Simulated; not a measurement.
Records of electronic-structure calculations.

### Molecular dynamics of glassy 77ZrO2-23SiO2 (mol %) (90 atoms)

The cell holds 90 atoms: 23 Zr, 7 Si and 60 O. Cell: a = 10.551 Å, b = 10.551 Å, c = 10.551 Å, α = 90.0°, β = 90.0°, γ = 90.0°. 90 atoms (23 Zr, 7 Si, 60 O) placed at random at 4.39 g/cm^3, melted at 4000 K for 10 ps at fixed volume with the Morse and Coulomb pair potential with partial charges (Pedone, Malavasi, Menziani, Cormack and Segre, J. Phys. Chem. B 110, 11780 (2006)). Quenched from 1800 K to 300 K at 50 K/ps and fixed volume, held 10 ps at zero pressure, then minimised at fixed cell.

- method: Kohn-Sham DFT, PBE, PAW (set soft_2), plane waves
- program: unnamed code
- settings of one run: cutoff 420 eV, 1×1×1 k-mesh, fixed occupations
- cost: 2 runs, 26 min in all on 4 threads of Arm Neoverse V2, shared host (the runs of this entry)
- notes: One k-point samples the zone, so gaps and level spacings can miss the band edges. The run spans 0.19 ps, too short for its means to be equilibrium values. The highest filled and lowest empty levels differ by 3.64 eV (at Γ alone); a semilocal functional tends to put such gaps too low. In a disordered cell it changes from sample to sample, and tail or defect levels can set it. The pressure of 3.1 GPa is that of one thermal frame at a volume set beforehand, without the kinetic term.
- mean temperature, second half: 307.6 K
- temperature swing, second half: 18.63 K
- slope of the conserved energy against time, by least squares: -0.0058 meV/atom/ps
- free energy per atom: -1498.3816 eV/atom
- pressure: 3.056 GPa
- r.m.s. force component: 0.7234 eV/Å
- spacing of highest filled and lowest empty level: 3.639 eV
- wall time of the 2 DFT runs: 26 min

Over the second half of 189 fs the temperature averages 308 K with swings of 19 K r.m.s. The conserved energy stays within 0.044 meV/atom, peak to peak. The count of bonds goes from 171 in the first frame to 172 in the last, by one set of cutoffs: 3 pairs passed out of them and 4 came within.

[Hosts, paths, dates, database ids (printed as entryN), source tags and the programs' standing remarks are cut or masked in the printed files.]
